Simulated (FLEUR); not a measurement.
# Collinear magnetic orders of HoClO with FLEUR, part 3 of 3

A self-consistent run ends on one state, which hangs on the start. Several orders of HoClO are started in FLEUR and their energies compared.

FLEUR MaX-R8.1; PBE with U = 6 eV on Ho f; all-electron FLAPW, Dirac cores, scalar-relativistic bands.

So far. Step 2 (Start 1: ferro ++): After 24 cycles the largest moment stands at 4.00 μB. Step 3 (Start 2: antiferro +-): It lies 0.293 meV a seeded atom under the first start, and its largest moment is 4.00 μB against 4.00 μB.

## Step 4: An attempt with other settings

A slip in the input shows what the program catches and what it lets pass.

inp.xml reads:

```
<?xml version="1.0" encoding="UTF-8" standalone="no"?>
<fleurInput fleurInputVersion="0.39">
   <comment>
      HoClO
   </comment>
   <calculationSetup>
      <cutoffs Kmax="4.03" Gmax="12.1" GmaxXC="12.1" numbands="0"/>
      <scfLoop itmax="2" minDistance="0.0001" maxIterBroyd="15" imix="Anderson" alpha="0.05" precondParam="0.0" spinf="2.0" sdNocoIR="T"/>
      <coreElectrons ctail="T" frcor="F" kcrel="0" coretail_lmax="0"/>
      <xcFunctional name="pbe" relativisticCorrections="F"/>
      <magnetism jspins="2"/>
      <soc l_soc="F" theta="0.0" phi="0.0" spav="F"/>
      <expertModes spex="0" secvar="F"/>
      <geometryOptimization l_f="F" forcealpha="1.0" forcemix="BFGS" epsdisp="0.00001" epsforce="0.00001"/>
      <ldaU l_linMix="F" mixParam="0.05" spinf="1.0"/>
   </calculationSetup>
   <cell>
      <bzIntegration valenceElectrons="68.0" mode="hist" fermiSmearingEnergy="0.00293995">
         <kPointListSelection listName="default-1"/>
         <xi:include xmlns:xi="http://www.w3.org/2001/XInclude" href="kpts.xml"> </xi:include>
      </bzIntegration>
      <xi:include xmlns:xi="http://www.w3.org/2001/XInclude" href="sym.xml"> </xi:include>
      <bulkLattice scale="1.0">
         <bravaisMatrix>
            <row-1>    7.3567038030677994     0.0000000000000000     0.0000000000000000</row-1>
            <row-2>    0.0000000000000000     7.3567038030677994     0.0000000000000000</row-2>
            <row-3>    0.0000000000000000     0.0000000000000000    12.4759718746092005</row-3>
         </bravaisMatrix>
      </bulkLattice>
   </cell>
   <atomSpecies>
      <species name="Holmium (H4.001" element="Ho" atomicNumber="67">
         <mtSphere radius="2.64" gridPoints="873" logIncrement="0.015"/>
         <atomicCutoffs lmax="10" lnonsphr="8"/>
         <electronConfig flipSpins="F">
            <coreConfig>(1s1/2) (2s1/2) (2p1/2) (2p3/2) (3s1/2) (3p1/2) (3p3/2) (4s1/2) (3d3/2) (3d5/2) (4p1/2) (4p3/2) (4d3/2) (4d5/2)</coreConfig>
            <valenceConfig>(5s1/2) (5p1/2) (5p3/2) (6s1/2) (4f5/2) (4f7/2)</valenceConfig>
            <stateOccupation state="(4f5/2)" spinUp="3.0" spinDown="1.7142857142857"/>
            <stateOccupation state="(4f7/2)" spinUp="4.0" spinDown="2.2857142857143"/>
         </electronConfig>
         <energyParameters s="6" p="6" d="5" f="4"/>
         <ldaU l="3" U="6.0" J="0.0" l_amf="F"/>
         <lo type="SCLO" l="0" n="5" eDeriv="0"/>
         <lo type="SCLO" l="1" n="5" eDeriv="0"/>
      </species>
      <species name="Chlorine (Cl)" element="Cl" atomicNumber="17">
         <mtSphere radius="2.8" gridPoints="925" logIncrement="0.013"/>
         <atomicCutoffs lmax="10" lnonsphr="8"/>
         <electronConfig flipSpins="F">
            <coreConfig>(1s1/2) (2s1/2) (2p1/2) (2p3/2)</coreConfig>
            <valenceConfig>(3s1/2) (3p1/2) (3p3/2)</valenceConfig>
            <stateOccupation state="(3p1/2)" spinUp="0.833333" spinDown="0.833333"/>
            <stateOccupation state="(3p3/2)" spinUp="1.666667" spinDown="1.666667"/>
         </electronConfig>
         <energyParameters s="3" p="3" d="3" f="4"/>
      </species>
      <species name="Oxygen (O)" element="O" atomicNumber="8">
         <mtSphere radius="1.49" gridPoints="493" logIncrement="0.021"/>
         <atomicCutoffs lmax="6" lnonsphr="4"/>
         <electronConfig flipSpins="F">
            <coreConfig>(1s1/2)</coreConfig>
            <valenceConfig>(2s1/2) (2p1/2) (2p3/2)</valenceConfig>
            <stateOccupation state="(2p1/2)" spinUp="0.666667" spinDown="0.666667"/>
            <stateOccupation state="(2p3/2)" spinUp="1.333333" spinDown="1.333333"/>
         </electronConfig>
         <energyParameters s="2" p="2" d="3" f="4"/>
      </species>
   </atomSpecies>
   <atomGroups>
      <atomGroup species="Holmium (H4.001">
         <relPos label="                   1">-1.000/4.000 1.000/4.000 .1700000000</relPos>
         <relPos label="                   2">1.000/4.000 -1.000/4.000 -.1700000000</relPos>
         <force calculate="T" relaxXYZ="TTT"/>
      </atomGroup>
      <atomGroup species="Chlorine (Cl)">
         <relPos label="                   3">-1.000/4.000 1.000/4.000 -.3700000000</relPos>
         <relPos label="                   4">1.000/4.000 -1.000/4.000 .3700000000</relPos>
         <force calculate="T" relaxXYZ="TTT"/>
      </atomGroup>
      <atomGroup species="Oxygen (O)">
         <relPos label="                   5">-1.000/4.000 -1.000/4.000 .0000000000</relPos>
         <relPos label="                   6">1.000/4.000 1.000/4.000 .0000000000</relPos>
         <force calculate="T" relaxXYZ="TTT"/>
      </atomGroup>
   </atomGroups>
   <output dos="F" band="F" slice="F">
      <bandDOS minEnergy="-.5*Htr" maxEnergy="0.5*Htr" sigma="0.015" storeEVData="T"/>
      <plotting iplot="0" polar="F">
         <plot TwoD="T" vec1="  1.0  0.0  0.0" vec2="  0.0  1.0  0.0" vec3="  0.0  0.0  1.0" zero="  0.0  0.0  0.0" file="plot"/>
      </plotting>
      <moessbauerParams electricFieldGradient="F" isomerShift="F" coreHyperfine="F" valenceHyperfine="F"/>
   </output>
</fleurInput>
```

crystal.txt reads:

```
HoClO
&input film=F cartesian=F /
3.89300000000  0.00000000000  0.00000000000
0.00000000000  3.89300000000  0.00000000000
0.00000000000  0.00000000000  6.60200000000
1.8897261246
1.0 1.0 1.0

6
67 0.00000000000  0.50000000000  0.17000000000 : 4.001
67 0.50000000000  0.00000000000  0.83000000000 : 4.001
17 0.00000000000  0.50000000000  0.63000000000
17 0.50000000000  0.00000000000  0.37000000000
8 0.00000000000  0.00000000000  0.00000000000
8 0.50000000000  0.50000000000  0.00000000000

&kpt div1=6 div2=6 div3=6 gamma=T /
```

Command:

```bash
> OMP_NUM_THREADS=1 inpgen -f crystal.txt > inpgen.log  # inp.xml is then edited as shown
> OMP_NUM_THREADS=1 mpirun -n 4 fleur_MPI > fleur.log
```

Log:

```text
[banner, memory and clock lines left out]
Welcome to FLEUR        (www.flapw.de)
      MaX-Release 8.1          (www.max-centre.eu)

 ========== k-point set info ==========
 Selected k-point list: default-1
 k-point list type: mesh
 6 x 6 x 6
 Number of k points: 40

 [... set-up left out ...]
 Iteration:     1   Distance:      53.02496612 me/bohr^3
 Iteration:     2   Distance:      47.87854159 me/bohr^3

 ********************************************************************
 Run finished successfully
 Stop message:
   all done
 ********************************************************************

--- out.xml (last complete iteration) ---
<iteration numberForCurrentRun="    2" overallNumber="    2">
         [... left out ...]
         <bandgap value="3.1391397789" units="eV"/>
         <sumValenceSingleParticleEnergies value="-10.2601571146" units="Htr"/>
         <FermiEnergy value="0.2628017536" units="Htr"/>
         [... left out ...]
         <magneticMomentsInMTSpheres units="muBohr">
            <globalMagMoment atomType="1" vec="0.00000   0.00000   3.98779"/>
            <globalMagMoment atomType="2" vec="0.00000   0.00000  -0.00586"/>
            <globalMagMoment atomType="3" vec="0.00000   0.00000  -0.00340"/>
         </magneticMomentsInMTSpheres>
         [... left out ...]
         <totalEnergy value="   -26331.3792152363" units="Htr">
            <sumOfEigenvalues value="   -16082.3465283738">
               <coreElectrons value="-16072.0863712592"/>
               <valenceElectrons value="-10.2601571146"/>
            </sumOfEigenvalues>
         [... left out ...]
            <freeEnergy value="-26331.3792152363"/>
            <extrapolationTo0K value="-26331.3792152363"/>
         </totalEnergy>
         [... left out ...]
         <ldaUDensityMatrixConvergence>
            <distance spin="1" distance="0.038777"/>
            <distance spin="2" distance="0.069159"/>
         </ldaUDensityMatrixConvergence>
         <densityConvergence units="me/bohr^3">
            <chargeDensity spin="1" distance="9.3472689490"/>
            <chargeDensity spin="2" distance="46.2634487366"/>
            <overallChargeDensity distance="47.8785415921"/>
            <spinDensity distance="46.5080800144"/>
         </densityConvergence>
      </iteration>
```

It took 9.8 s on 4 MPI ranks of Intel Xeon 6975P-C (Granite Rapids), shared host; peak memory 0.41 GiB.

The run stopped without converging, so none of its numbers is a property of the system.

The fault in the input: too few SCF iterations.

The limit on cycles came before convergence; raising itmax mends this.

## Step 5: Ranking

Free energies are divided by the number of seeded atoms.

Orders:

```csv
start,final state,typed order kept,energy over the lowest (meV a seeded atom),largest sphere moment (μB),net moment (μB a primitive cell),mesh matched,CPU time (s)
ferro ++,ferromagnetic,yes,0.293,3.995,8,yes,364.8
antiferro +-,antiferromagnetic,yes,0,3.996,0,yes,731.9
```

## Step 6: Spin–orbit coupling, moments along [001]

Spin–orbit coupling ties the spins to the lattice and lets orbital moments form.

A new self-consistent run of the start antiferro +-, with the moments along z. Here n_mmp_mat seeds f states of whole m by Hund's three rules.

inp.xml reads:

```
<?xml version="1.0" encoding="UTF-8" standalone="no"?>
<fleurInput fleurInputVersion="0.39">
   <comment>
      HoClO
   </comment>
   <calculationSetup>
      <cutoffs Kmax="4.03" Gmax="12.1" GmaxXC="12.1" numbands="188"/>
      <scfLoop itmax="130" minDistance="0.0001" maxIterBroyd="15" imix="Anderson" alpha="0.05" precondParam="0.0" spinf="2.0" sdNocoIR="T"/>
      <coreElectrons ctail="T" frcor="F" kcrel="0" coretail_lmax="0"/>
      <xcFunctional name="pbe" relativisticCorrections="F"/>
      <magnetism jspins="2"/>
      <soc l_soc="T" theta="0.0" phi="0.0" spav="F"/>
      <expertModes spex="0" secvar="F"/>
      <geometryOptimization l_f="F" forcealpha="1.0" forcemix="BFGS" epsdisp="0.00001" epsforce="0.00001"/>
      <ldaU l_linMix="F" mixParam="0.05" spinf="1.0"/>
   </calculationSetup>
   <cell>
      <bzIntegration valenceElectrons="68.0" mode="hist" fermiSmearingEnergy="0.00293995">
         <kPointListSelection listName="default-1"/>
         <xi:include xmlns:xi="http://www.w3.org/2001/XInclude" href="kpts.xml"> </xi:include>
      </bzIntegration>
      <xi:include xmlns:xi="http://www.w3.org/2001/XInclude" href="sym.xml"> </xi:include>
      <bulkLattice scale="1.0">
         <bravaisMatrix>
            <row-1>    7.3567038030677994     0.0000000000000000     0.0000000000000000</row-1>
            <row-2>    0.0000000000000000     7.3567038030677994     0.0000000000000000</row-2>
            <row-3>    0.0000000000000000     0.0000000000000000    12.4759718746092005</row-3>
         </bravaisMatrix>
      </bulkLattice>
   </cell>
   <atomSpecies>
      <species name="Holmium (H4.001" element="Ho" atomicNumber="67">
         <mtSphere radius="2.64" gridPoints="873" logIncrement="0.015"/>
         <atomicCutoffs lmax="10" lnonsphr="8"/>
         <electronConfig flipSpins="F">
            <coreConfig>(1s1/2) (2s1/2) (2p1/2) (2p3/2) (3s1/2) (3p1/2) (3p3/2) (4s1/2) (3d3/2) (3d5/2) (4p1/2) (4p3/2) (4d3/2) (4d5/2)</coreConfig>
            <valenceConfig>(5s1/2) (5p1/2) (5p3/2) (6s1/2) (4f5/2) (4f7/2)</valenceConfig>
            <stateOccupation state="(4f5/2)" spinUp="3.0" spinDown="1.7142857142857"/>
            <stateOccupation state="(4f7/2)" spinUp="4.0" spinDown="2.2857142857143"/>
         </electronConfig>
         <energyParameters s="6" p="6" d="5" f="4"/>
         <ldaU l="3" U="6.0" J="0.0" l_amf="F"/>
         <lo type="SCLO" l="0" n="5" eDeriv="0"/>
         <lo type="SCLO" l="1" n="5" eDeriv="0"/>
      </species>
      <species name="Holmium (H-4.001" element="Ho" atomicNumber="67">
         <mtSphere radius="2.64" gridPoints="873" logIncrement="0.015"/>
         <atomicCutoffs lmax="10" lnonsphr="8"/>
         <electronConfig flipSpins="F">
            <coreConfig>(1s1/2) (2s1/2) (2p1/2) (2p3/2) (3s1/2) (3p1/2) (3p3/2) (4s1/2) (3d3/2) (3d5/2) (4p1/2) (4p3/2) (4d3/2) (4d5/2)</coreConfig>
            <valenceConfig>(5s1/2) (5p1/2) (5p3/2) (6s1/2) (4f5/2) (4f7/2)</valenceConfig>
            <stateOccupation state="(4f5/2)" spinUp="1.7142857142857" spinDown="3.0"/>
            <stateOccupation state="(4f7/2)" spinUp="2.2857142857143" spinDown="4.0"/>
         </electronConfig>
         <energyParameters s="6" p="6" d="5" f="4"/>
         <ldaU l="3" U="6.0" J="0.0" l_amf="F"/>
         <lo type="SCLO" l="0" n="5" eDeriv="0"/>
         <lo type="SCLO" l="1" n="5" eDeriv="0"/>
      </species>
      <species name="Chlorine (Cl)" element="Cl" atomicNumber="17">
         <mtSphere radius="2.8" gridPoints="925" logIncrement="0.013"/>
         <atomicCutoffs lmax="10" lnonsphr="8"/>
         <electronConfig flipSpins="F">
            <coreConfig>(1s1/2) (2s1/2) (2p1/2) (2p3/2)</coreConfig>
            <valenceConfig>(3s1/2) (3p1/2) (3p3/2)</valenceConfig>
            <stateOccupation state="(3p1/2)" spinUp="0.833333" spinDown="0.833333"/>
            <stateOccupation state="(3p3/2)" spinUp="1.666667" spinDown="1.666667"/>
         </electronConfig>
         <energyParameters s="3" p="3" d="3" f="4"/>
      </species>
      <species name="Oxygen (O)" element="O" atomicNumber="8">
         <mtSphere radius="1.49" gridPoints="493" logIncrement="0.021"/>
         <atomicCutoffs lmax="6" lnonsphr="4"/>
         <electronConfig flipSpins="F">
            <coreConfig>(1s1/2)</coreConfig>
            <valenceConfig>(2s1/2) (2p1/2) (2p3/2)</valenceConfig>
            <stateOccupation state="(2p1/2)" spinUp="0.666667" spinDown="0.666667"/>
            <stateOccupation state="(2p3/2)" spinUp="1.333333" spinDown="1.333333"/>
         </electronConfig>
         <energyParameters s="2" p="2" d="3" f="4"/>
      </species>
   </atomSpecies>
   <atomGroups>
      <atomGroup species="Holmium (H4.001">
         <relPos label="                   1">.0000000000 1.000/2.000 .1700000000</relPos>
         <force calculate="T" relaxXYZ="TTT"/>
      </atomGroup>
      <atomGroup species="Holmium (H-4.001">
         <relPos label="                   2">1.000/2.000 .0000000000 -.1700000000</relPos>
         <force calculate="T" relaxXYZ="TTT"/>
      </atomGroup>
      <atomGroup species="Chlorine (Cl)">
         <relPos label="                   3">.0000000000 1.000/2.000 -.3700000000</relPos>
         <force calculate="T" relaxXYZ="TTT"/>
      </atomGroup>
      <atomGroup species="Chlorine (Cl)">
         <relPos label="                   4">1.000/2.000 .0000000000 .3700000000</relPos>
         <force calculate="T" relaxXYZ="TTT"/>
      </atomGroup>
      <atomGroup species="Oxygen (O)">
         <relPos label="                   5">.0000000000 .0000000000 .0000000000</relPos>
         <relPos label="                   6">1.000/2.000 1.000/2.000 .0000000000</relPos>
         <force calculate="T" relaxXYZ="TTT"/>
      </atomGroup>
   </atomGroups>
   <output dos="F" band="F" slice="F">
      <bandDOS minEnergy="-.5*Htr" maxEnergy="0.5*Htr" sigma="0.015" storeEVData="T"/>
      <plotting iplot="0" polar="F">
         <plot TwoD="T" vec1="  1.0  0.0  0.0" vec2="  0.0  1.0  0.0" vec3="  0.0  0.0  1.0" zero="  0.0  0.0  0.0" file="plot"/>
      </plotting>
      <moessbauerParams electricFieldGradient="F" isomerShift="F" coreHyperfine="F" valenceHyperfine="F"/>
   </output>
</fleurInput>
```

crystal.txt reads:

```
HoClO
&input film=F cartesian=F /
3.89300000000  0.00000000000  0.00000000000
0.00000000000  3.89300000000  0.00000000000
0.00000000000  0.00000000000  6.60200000000
1.8897261246
1.0 1.0 1.0

6
67 0.00000000000  0.50000000000  0.17000000000 : 4.001
67 0.50000000000  0.00000000000  0.83000000000 : -4.001
17 0.00000000000  0.50000000000  0.63000000000
17 0.50000000000  0.00000000000  0.37000000000
8 0.00000000000  0.00000000000  0.00000000000
8 0.50000000000  0.50000000000  0.00000000000

&soc 0.0000000 0.0000000 /
&kpt div1=6 div2=6 div3=6 gamma=T /
```

Log:

```text
[banner, memory and clock lines left out]
Welcome to FLEUR        (www.flapw.de)
      MaX-Release 8.1          (www.max-centre.eu)

 ========== k-point set info ==========
 Selected k-point list: default-1
 k-point list type: mesh
 0 x 0 x 0
 Number of k points: 68

 [... set-up left out ...]
 Iteration:     1   Distance:      36.48121291 me/bohr^3
 Iteration:     2   Distance:      30.12262100 me/bohr^3
 Iteration:     3   Distance:      24.87514956 me/bohr^3
 Iteration:     4   Distance:      19.23104354 me/bohr^3
 Iteration:     5   Distance:       5.87963127 me/bohr^3
 Iteration:     6   Distance:       4.91413191 me/bohr^3
 Iteration:     7   Distance:       1.26218048 me/bohr^3
 Iteration:     8   Distance:       1.13364429 me/bohr^3
[... lines left out ...]
[... 28 iterations left out ...]
[... lines left out ...]
 Iteration:    43   Distance:       0.07759409 me/bohr^3
 Iteration:    44   Distance:       0.07643128 me/bohr^3
 Iteration:    45   Distance:       0.07562652 me/bohr^3
 Iteration:    46   Distance:       0.08874370 me/bohr^3
 Iteration:    47   Distance:       0.09612266 me/bohr^3
 Iteration:    48   Distance:       0.07292994 me/bohr^3

--- out.xml (last complete iteration) ---
<iteration numberForCurrentRun="   48" overallNumber="   48">
         [... left out ...]
         <bandgap value="3.0050348883" units="eV"/>
         <sumValenceSingleParticleEnergies value="-7.7249568075" units="Htr"/>
         <FermiEnergy value="0.2670331142" units="Htr"/>
         [... left out ...]
         <magneticMomentsInMTSpheres units="muBohr">
            <globalMagMoment atomType="1" vec="0.00000   0.00000   3.97743"/>
            <globalMagMoment atomType="2" vec="0.00000   0.00000  -3.97743"/>
            <globalMagMoment atomType="3" vec="0.00000   0.00000  -0.00005"/>
            <globalMagMoment atomType="4" vec="0.00000   0.00000   0.00005"/>
            <globalMagMoment atomType="5" vec="0.00000   0.00000   0.00000"/>
         </magneticMomentsInMTSpheres>
         <orbitalMomentsInMTSpheres units="muBohr">
            <globalMagMoment atomType="1" vec="0.00000   0.00000   5.90655"/>
            <globalMagMoment atomType="2" vec="0.00000   0.00000  -5.90655"/>
            <globalMagMoment atomType="3" vec="0.00000   0.00000   0.00419"/>
            <globalMagMoment atomType="4" vec="0.00000   0.00000  -0.00419"/>
            <globalMagMoment atomType="5" vec="0.00000   0.00000   0.00000"/>
         </orbitalMomentsInMTSpheres>
         [... left out ...]
         <totalEnergy value="   -26331.1168133052" units="Htr">
            <sumOfEigenvalues value="   -16088.4510631119">
               <coreElectrons value="-16080.7261063044"/>
               <valenceElectrons value="-7.7249568075"/>
            </sumOfEigenvalues>
         [... left out ...]
            <freeEnergy value="-26331.1168133052"/>
            <extrapolationTo0K value="-26331.1168133052"/>
         </totalEnergy>
         [... left out ...]
         <ldaUDensityMatrixConvergence>
            <distance spin="1" distance="0.007749"/>
            <distance spin="2" distance="0.007749"/>
         </ldaUDensityMatrixConvergence>
         <densityConvergence units="me/bohr^3">
            <chargeDensity spin="1" distance="0.0467136566"/>
            <chargeDensity spin="2" distance="0.0467083322"/>
            <overallChargeDensity distance="0.0729299419"/>
            <spinDensity distance="0.0583857139"/>
         </densityConvergence>
      </iteration>
```

It took 22 min on 4 MPI ranks; peak memory 1.2 GiB.

The run was cut off at its time limit.

After 48 cycles the density distance stands at 0.073 me/bohr³, above the threshold of 0.0001.

## Step 7: Summary of results

| Quantity | Value |
| --- | --- |
| lowest state found | antiferromagnetic (typed antiferro +-) |
| largest site spin moment | 4.00 μB |
| next finished state | ferromagnetic, 0.293 meV a seeded atom higher |

In words: The lowest state found is antiferromagnetic, reached from the start antiferro +-, with moments up to 4.00 μB. The two lowest states lie so close that the mesh, the functional or spin–orbit coupling could swap them. The self-consistent run with spin–orbit coupling gave no result. This is the lowest of 2 finished starts, no proof of the ground state. Open f shells have many stationary orbital fillings, so the state need not be the lowest, and spin-only moments miss the orbital part.

[Logs and program files are shortened in this print: banners, set-up blocks, solver, clock and traceback lines can be left out without a mark of their own.]

[Logs are printed without paths, hosts, clocks, repeated set-up lines and the standing remarks that a program may print on its own settings, such as how far it seeks lower states.]

[Hosts, paths, dates, database ids (printed as entryN), source tags and the programs' standing remarks are cut or masked in the printed files.]

[Where a cell is said to come from a database of computed structures, the database is the Materials Project.]
